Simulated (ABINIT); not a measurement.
# Beyond one shot: SnS2 (Berndtite-2T), part 3 of 4

How far does self-consistency move the gap of SnS2 (Berndtite-2T)?

ABINIT 10.8.3; PBE and many-body steps on it, plane waves. Known limits of the many-body steps: not at the basis limit; no spin-orbit coupling; coarse k mesh.

So far. Step 11 (Self-consistent COHSEX, cycle 3): Against the cycle before, the gap moves by +0.005 eV.

The database entry behind the starting cell differs from later determinations by our own check (c about 0.5 % short), so it need not match the best structure at ambient conditions.

**14. Self-consistent COHSEX, cycle 4**

This step: self-consistent COHSEX on PBE, plane waves, norm-conserving pseudopotentials.

run.abi

```
acell 3*1.0 Angstrom
rprim 
  3.639000000016 -0.000000000004 0.000000000000
  -1.819500000005 3.151466444388 0.000000000000
  0.000000000000 0.000000000000 5.868000000000
ntypat 2
znucl 50 16
natom 3
typat 1 2 2
xred 
  0.000000000000 0.000000000000 0.000000000000
  0.333333333333 0.666666666667 0.250000000000
  0.666666666667 0.333333333333 0.750000000000
pp_dirpath "pseudos"
pseudos "Sn.upf, S.upf"
ecut 38
ngkpt 3 3 2
nshiftk 1
shiftk 0 0 0
kptopt 1
chksymbreak 0
istwfk *1
occopt 1
irdwfk 1
optdriver 4
nband 126
gwcalctyp 27
ecutsigx 38
symsigma 0
nkptgw 6
kptgw 
  0.0000000000 0.0000000000 0.0000000000
  0.3333333333 0.0000000000 0.0000000000
  0.3333333333 0.3333333333 0.0000000000
  0.0000000000 0.0000000000 0.5000000000
  0.3333333333 0.0000000000 0.5000000000
  0.3333333333 0.3333333333 0.5000000000
bdgw 
  12 31
  12 31
  12 31
  12 31
  12 31
  12 31
ecuteps 5
irdscr 1
irdqps 1
rhoqpmix 0.3
indata_prefix "in"
outdata_prefix "out"
tmpdata_prefix "tmp"
```

Launch:

```
$ OMP_NUM_THREADS=1 mpirun -n 8 abinit run.abi > log
```

Log:

```text
.Version 10.8.3 of ABINIT. v10.8.2 released Aug 2026.

 Symmetries : space group P-3 m 1 (#164); Bravais hP (primitive hexag.)
[... echo of the input left out ...]
== DATASET  1 ==================================================================
-   mpi_nproc: 8, omp_nthreads: 1 (-1 if OMP is not activated)

--- !DatasetInfo
iteration_state: {dtset: 1, }
dimensions: {natom: 3, nkpt: 6, mband: 126, nsppol: 1, nspinor: 1, nspden: 1, mpw: 5155, }
cutoff_energies: {ecut:  38.0, pawecutdg:  -1.0, }
[...]
.  kptgw no:  4; Maximum DeltaE = (   0.003   0.000) for band index:  6
.  kptgw no:  5; Maximum DeltaE = (   0.002  -0.000) for band index:  6
.  kptgw no:  6; Maximum DeltaE = (   0.017   0.000) for band index:  5

== END DATASET(S) ==============================================================
================================================================================

 -outvars: echo values of variables after computation  --------
           etotal      0.0000000000E+00
            nband         126
             nkpt           6
          spgroup         164
 [... the other variables as echoed above ...]

 Calculation completed.
```

Elapsed: 15 s, on 8 MPI ranks of AMD EPYC 7B13 (Zen 3), shared host; peak memory 2.5 GiB.

This step gave:

```yaml
quasiparticle_gap_on_the_mesh: 3.675 eV
gap_of_the_density_functional_on_the_mesh: 1.903 eV
k_of_the_valence_top: 0, 0, 0
k_of_the_conduction_bottom: 0.3333, 0, 0.5
least_direct_quasiparticle_gap_on_the_computed_points: 3.757 eV
```

Against the cycle before, the gap moves by −0.036 eV.

**15. Screening, 3×3×2 mesh, 126 bands, screening to 136.1 eV**

This step: RPA screening on PBE, plane waves, norm-conserving pseudopotentials.

run.abi

```
acell 3*1.0 Angstrom
rprim 
  3.639000000016 -0.000000000004 0.000000000000
  -1.819500000005 3.151466444388 0.000000000000
  0.000000000000 0.000000000000 5.868000000000
ntypat 2
znucl 50 16
natom 3
typat 1 2 2
xred 
  0.000000000000 0.000000000000 0.000000000000
  0.333333333333 0.666666666667 0.250000000000
  0.666666666667 0.333333333333 0.750000000000
pp_dirpath "pseudos"
pseudos "Sn.upf, S.upf"
ecut 38
ngkpt 3 3 2
nshiftk 1
shiftk 0 0 0
kptopt 1
chksymbreak 0
istwfk *1
occopt 1
irdwfk 1
optdriver 3
nband 126
ecuteps 5
inclvkb 2
awtr 1
symchi 1
gwcalctyp 27
nfreqre 1
nfreqim 0
mbpt_sciss 1.803 eV
nqptdm 1
qptdm 
  0 0 0
indata_prefix "in"
outdata_prefix "out"
tmpdata_prefix "tmp"
```

Log:

```text
.Version 10.8.3 of ABINIT. v10.8.2 released Aug 2026.

 Symmetries : space group P-3 m 1 (#164); Bravais hP (primitive hexag.)
[... echo of the input left out ...]
== DATASET  1 ==================================================================
-   mpi_nproc: 8, omp_nthreads: 1 (-1 if OMP is not activated)

--- !DatasetInfo
iteration_state: {dtset: 1, }
dimensions: {natom: 3, nkpt: 6, mband: 126, nsppol: 1, nspinor: 1, nspden: 1, mpw: 5155, }
cutoff_energies: {ecut:  38.0, pawecutdg:  -1.0, }
[...]
[... chi0 elements left out ...]
 For q-point:  0.000010 0.000020 0.000030
  dielectric constant =   8.1276
  dielectric constant without local fields =   9.2588

  Average fulfillment of the sum rule on Im[epsilon] for q-point    1 :     68.38  [%]
[... wings left out ...]
== END DATASET(S) ==============================================================
================================================================================

 -outvars: echo values of variables after computation  --------
           etotal      0.0000000000E+00
            nband         126
             nkpt           6
          spgroup         164
 [... the other variables as echoed above ...]

 Calculation completed.
```

The job ended after 6 s (8 MPI ranks; peak memory 0.96 GiB).

Numbers from this step:

- ε∞ with local fields, on this mesh, along the program's q direction: 8.128
- the same without local fields: 9.259
- plasma frequency: 26.39 eV
- plane waves in the screening matrix: 245

This screening uses the functional's bands under a rigid shift, the mean opening of the cycle before.

**16. Screening, 3×3×2 mesh, 126 bands, screening to 136.1 eV**

This step: RPA screening on PBE from quasiparticle energies and orbitals, plane waves, norm-conserving pseudopotentials.

Edit run.abi of step 15 so:

```diff
@@ -33,6 +33,10 @@
 nfreqim 0
-mbpt_sciss 1.803 eV
-nqptdm 1
+irdqps 1
+nqptdm 5
 qptdm 
-  0 0 0
+  0.3333333333 0.0000000000 0.0000000000
+  0.3333333333 0.3333333333 0.0000000000
+  0.0000000000 0.0000000000 0.5000000000
+  0.3333333333 0.0000000000 0.5000000000
+  0.3333333333 0.3333333333 0.5000000000
 indata_prefix "in"
```

mrgscr.stdin

```
2
merged
q0_SCR
out_SCR
1
```

Launch:

```
$ OMP_NUM_THREADS=1 mpirun -n 8 abinit run.abi > log; mrgscr < mrgscr.stdin
```

Log:

```text
.Version 10.8.3 of ABINIT. v10.8.2 released Aug 2026.

 Symmetries : space group P-3 m 1 (#164); Bravais hP (primitive hexag.)
[... echo of the input left out ...]
== DATASET  1 ==================================================================
-   mpi_nproc: 8, omp_nthreads: 1 (-1 if OMP is not activated)

--- !DatasetInfo
iteration_state: {dtset: 1, }
dimensions: {natom: 3, nkpt: 6, mband: 126, nsppol: 1, nspinor: 1, nspden: 1, mpw: 5155, }
cutoff_energies: {ecut:  38.0, pawecutdg:  -1.0, }
[...]
q-point number  1        q = ( 0.333333, 0.000000, 0.000000) [r.l.u.]
--------------------------------------------------------------------------------
[... chi0 elements left out ...]
  Average fulfillment of the sum rule on Im[epsilon] for q-point    2 :     73.73  [%]

--------------------------------------------------------------------------------
  q-point number  2        q = ( 0.333333, 0.333333, 0.000000) [r.l.u.]
--------------------------------------------------------------------------------
[... chi0 elements left out ...]
  Average fulfillment of the sum rule on Im[epsilon] for q-point    3 :     70.68  [%]

 [... 3 further q-points ...]
```

It took 7.9 s on 8 MPI ranks; peak memory 1.3 GiB; 61 s of CPU time.

Numbers from this step:

```
plasma frequency                    : 26.39 eV
plane waves in the screening matrix : 245
```

This screening reads the quasiparticle levels of the cycle before.

**17. Self-consistent COHSEX, cycle 5**

This step: self-consistent COHSEX on PBE, plane waves, norm-conserving pseudopotentials.

Edit run.abi of step 16 so:

```diff
@@ -24,14 +24,10 @@
 irdwfk 1
-optdriver 3
+optdriver 4
 nband 126
-ecuteps 5
-inclvkb 2
-awtr 1
-symchi 1
 gwcalctyp 27
-nfreqre 1
-nfreqim 0
-irdqps 1
-nqptdm 5
-qptdm 
+ecutsigx 38
+symsigma 0
+nkptgw 6
+kptgw 
+  0.0000000000 0.0000000000 0.0000000000
   0.3333333333 0.0000000000 0.0000000000
@@ -41,2 +37,13 @@
   0.3333333333 0.3333333333 0.5000000000
+bdgw 
+  12 31
+  12 31
+  12 31
+  12 31
+  12 31
+  12 31
+ecuteps 5
+irdscr 1
+irdqps 1
+rhoqpmix 0.3
 indata_prefix "in"
```

Launch:

```
$ OMP_NUM_THREADS=1 mpirun -n 8 abinit run.abi > log
```

Log:

```text
.Version 10.8.3 of ABINIT. v10.8.2 released Aug 2026.

 Symmetries : space group P-3 m 1 (#164); Bravais hP (primitive hexag.)
[... echo of the input left out ...]
== DATASET  1 ==================================================================
-   mpi_nproc: 8, omp_nthreads: 1 (-1 if OMP is not activated)

--- !DatasetInfo
iteration_state: {dtset: 1, }
dimensions: {natom: 3, nkpt: 6, mband: 126, nsppol: 1, nspinor: 1, nspden: 1, mpw: 5155, }
cutoff_energies: {ecut:  38.0, pawecutdg:  -1.0, }
[...]
.  kptgw no:  4; Maximum DeltaE = (  -0.012   0.000) for band index:  6
.  kptgw no:  5; Maximum DeltaE = (  -0.002   0.000) for band index:  6
.  kptgw no:  6; Maximum DeltaE = (   0.000   0.000) for band index:  5

== END DATASET(S) ==============================================================
================================================================================

 -outvars: echo values of variables after computation  --------
           etotal      0.0000000000E+00
            nband         126
             nkpt           6
          spgroup         164
 [... the other variables as echoed above ...]

 Calculation completed.
```

Run time: 15 s. Hardware: 8 MPI ranks; peak memory 2.5 GiB; 2 min of CPU time.

This step gave:

```yaml
quasiparticle_gap_on_the_mesh: 3.648 eV
gap_of_the_density_functional_on_the_mesh: 1.903 eV
k_of_the_valence_top: 0, 0, 0
k_of_the_conduction_bottom: 0.3333, 0, 0.5
least_direct_quasiparticle_gap_on_the_computed_points: 3.739 eV
```

Against the cycle before, the gap moves by −0.027 eV.

**18. Screening, 3×3×2 mesh, 126 bands, screening to 136.1 eV**

This step: RPA screening on PBE, plane waves, norm-conserving pseudopotentials.

run.abi

```
acell 3*1.0 Angstrom
rprim 
  3.639000000016 -0.000000000004 0.000000000000
  -1.819500000005 3.151466444388 0.000000000000
  0.000000000000 0.000000000000 5.868000000000
ntypat 2
znucl 50 16
natom 3
typat 1 2 2
xred 
  0.000000000000 0.000000000000 0.000000000000
  0.333333333333 0.666666666667 0.250000000000
  0.666666666667 0.333333333333 0.750000000000
pp_dirpath "pseudos"
pseudos "Sn.upf, S.upf"
ecut 38
ngkpt 3 3 2
nshiftk 1
shiftk 0 0 0
kptopt 1
chksymbreak 0
istwfk *1
occopt 1
irdwfk 1
optdriver 3
nband 126
ecuteps 5
inclvkb 2
awtr 1
symchi 1
gwcalctyp 27
nfreqre 1
nfreqim 0
mbpt_sciss 1.781 eV
nqptdm 1
qptdm 
  0 0 0
indata_prefix "in"
outdata_prefix "out"
tmpdata_prefix "tmp"
```

Log:

```text
.Version 10.8.3 of ABINIT. v10.8.2 released Aug 2026.

 Symmetries : space group P-3 m 1 (#164); Bravais hP (primitive hexag.)
[... echo of the input left out ...]
== DATASET  1 ==================================================================
-   mpi_nproc: 8, omp_nthreads: 1 (-1 if OMP is not activated)

--- !DatasetInfo
iteration_state: {dtset: 1, }
dimensions: {natom: 3, nkpt: 6, mband: 126, nsppol: 1, nspinor: 1, nspden: 1, mpw: 5155, }
cutoff_energies: {ecut:  38.0, pawecutdg:  -1.0, }
[...]
[... chi0 elements left out ...]
 For q-point:  0.000010 0.000020 0.000030
  dielectric constant =   8.1516
  dielectric constant without local fields =   9.2882

  Average fulfillment of the sum rule on Im[epsilon] for q-point    1 :     68.33  [%]
[... wings left out ...]
== END DATASET(S) ==============================================================
================================================================================

 -outvars: echo values of variables after computation  --------
           etotal      0.0000000000E+00
            nband         126
             nkpt           6
          spgroup         164
 [... the other variables as echoed above ...]

 Calculation completed.
```

Elapsed: 6.1 s, on 8 MPI ranks; peak memory 0.96 GiB.

Numbers from this step:

```
ε∞ with local fields, on this mesh, along the program's q direction : 8.152
the same without local fields                                       : 9.288
plasma frequency                                                    : 26.39 eV
plane waves in the screening matrix                                 : 245
```

This screening uses the functional's bands under a rigid shift, the mean opening of the cycle before.

**19. Screening, 3×3×2 mesh, 126 bands, screening to 136.1 eV**

This step: RPA screening on PBE from quasiparticle energies and orbitals, plane waves, norm-conserving pseudopotentials.

Edit run.abi of step 18 so:

```diff
@@ -33,6 +33,10 @@
 nfreqim 0
-mbpt_sciss 1.781 eV
-nqptdm 1
+irdqps 1
+nqptdm 5
 qptdm 
-  0 0 0
+  0.3333333333 0.0000000000 0.0000000000
+  0.3333333333 0.3333333333 0.0000000000
+  0.0000000000 0.0000000000 0.5000000000
+  0.3333333333 0.0000000000 0.5000000000
+  0.3333333333 0.3333333333 0.5000000000
 indata_prefix "in"
```

mrgscr.stdin is that of step 16.

Launch:

```
$ OMP_NUM_THREADS=1 mpirun -n 8 abinit run.abi > log; mrgscr < mrgscr.stdin
```

Log:

```text
.Version 10.8.3 of ABINIT. v10.8.2 released Aug 2026.

 Symmetries : space group P-3 m 1 (#164); Bravais hP (primitive hexag.)
[... echo of the input left out ...]
== DATASET  1 ==================================================================
-   mpi_nproc: 8, omp_nthreads: 1 (-1 if OMP is not activated)

--- !DatasetInfo
iteration_state: {dtset: 1, }
dimensions: {natom: 3, nkpt: 6, mband: 126, nsppol: 1, nspinor: 1, nspden: 1, mpw: 5155, }
cutoff_energies: {ecut:  38.0, pawecutdg:  -1.0, }
[...]
q-point number  1        q = ( 0.333333, 0.000000, 0.000000) [r.l.u.]
--------------------------------------------------------------------------------
[... chi0 elements left out ...]
  Average fulfillment of the sum rule on Im[epsilon] for q-point    2 :     73.71  [%]

--------------------------------------------------------------------------------
  q-point number  2        q = ( 0.333333, 0.333333, 0.000000) [r.l.u.]
--------------------------------------------------------------------------------
[... chi0 elements left out ...]
  Average fulfillment of the sum rule on Im[epsilon] for q-point    3 :     70.66  [%]

 [... 3 further q-points ...]
```

Run time: 8.1 s. Hardware: 8 MPI ranks; peak memory 1.3 GiB.

Numbers from this step:

- plasma frequency: 26.39 eV
- plane waves in the screening matrix: 245

This screening reads the quasiparticle levels of the cycle before.

**20. Self-consistent COHSEX, cycle 6**

This step: self-consistent COHSEX on PBE, plane waves, norm-conserving pseudopotentials.

Edit run.abi of step 19 so:

```diff
@@ -24,14 +24,10 @@
 irdwfk 1
-optdriver 3
+optdriver 4
 nband 126
-ecuteps 5
-inclvkb 2
-awtr 1
-symchi 1
 gwcalctyp 27
-nfreqre 1
-nfreqim 0
-irdqps 1
-nqptdm 5
-qptdm 
+ecutsigx 38
+symsigma 0
+nkptgw 6
+kptgw 
+  0.0000000000 0.0000000000 0.0000000000
   0.3333333333 0.0000000000 0.0000000000
@@ -41,2 +37,13 @@
   0.3333333333 0.3333333333 0.5000000000
+bdgw 
+  12 31
+  12 31
+  12 31
+  12 31
+  12 31
+  12 31
+ecuteps 5
+irdscr 1
+irdqps 1
+rhoqpmix 0.3
 indata_prefix "in"
```

Launch:

```
$ OMP_NUM_THREADS=1 mpirun -n 8 abinit run.abi > log
```

Log:

```text
.Version 10.8.3 of ABINIT. v10.8.2 released Aug 2026.

 Symmetries : space group P-3 m 1 (#164); Bravais hP (primitive hexag.)
[... echo of the input left out ...]
== DATASET  1 ==================================================================
-   mpi_nproc: 8, omp_nthreads: 1 (-1 if OMP is not activated)

--- !DatasetInfo
iteration_state: {dtset: 1, }
dimensions: {natom: 3, nkpt: 6, mband: 126, nsppol: 1, nspinor: 1, nspden: 1, mpw: 5155, }
cutoff_energies: {ecut:  38.0, pawecutdg:  -1.0, }
[...]
.  kptgw no:  4; Maximum DeltaE = (  -0.010  -0.000) for band index:  6
.  kptgw no:  5; Maximum DeltaE = (  -0.004  -0.000) for band index:  3
.  kptgw no:  6; Maximum DeltaE = (  -0.003   0.000) for band index: 10

== END DATASET(S) ==============================================================
================================================================================

 -outvars: echo values of variables after computation  --------
           etotal      0.0000000000E+00
            nband         126
             nkpt           6
          spgroup         164
 [... the other variables as echoed above ...]

 Calculation completed.
```

Run time: 15 s. Hardware: 8 MPI ranks; peak memory 2.5 GiB; 2 min of CPU time.

Numbers from this step:

- quasiparticle gap on the mesh: 3.632 eV
- gap of the density functional on the mesh: 1.903 eV
- k of the valence top: 0, 0, 0
- k of the conduction bottom: 0.3333, 0, 0.5
- least direct quasiparticle gap on the computed points: 3.729 eV

Against the cycle before, the gap moves by −0.016 eV.

**21. Screening, 3×3×2 mesh, 126 bands, screening to 136.1 eV**

This step: RPA screening on PBE, plane waves, norm-conserving pseudopotentials.

run.abi

```
acell 3*1.0 Angstrom
rprim 
  3.639000000016 -0.000000000004 0.000000000000
  -1.819500000005 3.151466444388 0.000000000000
  0.000000000000 0.000000000000 5.868000000000
ntypat 2
znucl 50 16
natom 3
typat 1 2 2
xred 
  0.000000000000 0.000000000000 0.000000000000
  0.333333333333 0.666666666667 0.250000000000
  0.666666666667 0.333333333333 0.750000000000
pp_dirpath "pseudos"
pseudos "Sn.upf, S.upf"
ecut 38
ngkpt 3 3 2
nshiftk 1
shiftk 0 0 0
kptopt 1
chksymbreak 0
istwfk *1
occopt 1
irdwfk 1
optdriver 3
nband 126
ecuteps 5
inclvkb 2
awtr 1
symchi 1
gwcalctyp 27
nfreqre 1
nfreqim 0
mbpt_sciss 1.769 eV
nqptdm 1
qptdm 
  0 0 0
indata_prefix "in"
outdata_prefix "out"
tmpdata_prefix "tmp"
```

Log:

```text
.Version 10.8.3 of ABINIT. v10.8.2 released Aug 2026.

 Symmetries : space group P-3 m 1 (#164); Bravais hP (primitive hexag.)
[... echo of the input left out ...]
== DATASET  1 ==================================================================
-   mpi_nproc: 8, omp_nthreads: 1 (-1 if OMP is not activated)

--- !DatasetInfo
iteration_state: {dtset: 1, }
dimensions: {natom: 3, nkpt: 6, mband: 126, nsppol: 1, nspinor: 1, nspden: 1, mpw: 5155, }
cutoff_energies: {ecut:  38.0, pawecutdg:  -1.0, }
[...]
[... chi0 elements left out ...]
 For q-point:  0.000010 0.000020 0.000030
  dielectric constant =   8.1648
  dielectric constant without local fields =   9.3043

  Average fulfillment of the sum rule on Im[epsilon] for q-point    1 :     68.30  [%]
[... wings left out ...]
== END DATASET(S) ==============================================================
================================================================================

 -outvars: echo values of variables after computation  --------
           etotal      0.0000000000E+00
            nband         126
             nkpt           6
          spgroup         164
 [... the other variables as echoed above ...]

 Calculation completed.
```

It took 6.1 s on 8 MPI ranks; peak memory 0.96 GiB.

Numbers from this step:

```
ε∞ with local fields, on this mesh, along the program's q direction : 8.165
the same without local fields                                       : 9.304
plasma frequency                                                    : 26.39 eV
plane waves in the screening matrix                                 : 245
```

This screening uses the functional's bands under a rigid shift, the mean opening of the cycle before.

[end of part 3 of 4]

[Paths, hosts, dates, memory and timing lines, banners, echoed tables and standing remarks are left out of the program output.]

[Logs are printed without paths, hosts, clocks, repeated set-up lines and the standing remarks that a program may print on its own settings, such as how far it seeks lower states.]

[Runs of the session that timed out or met a known fault of the program may be left out.]

[Hosts, paths, dates, database ids (printed as entryN), source tags and the programs' standing remarks are cut or masked in the printed files.]

[G0W0 gaps are taken among the corrected bands and points alone; a level outside them can change the order at an edge.]

[Where the unnamed code stands beside ABINIT at settings called matched, ABINIT's density can come from a denser mesh and the files from another edition; pairs whose starting gaps differed by over 0.03 eV were left out, so agreement reads better than it is.]
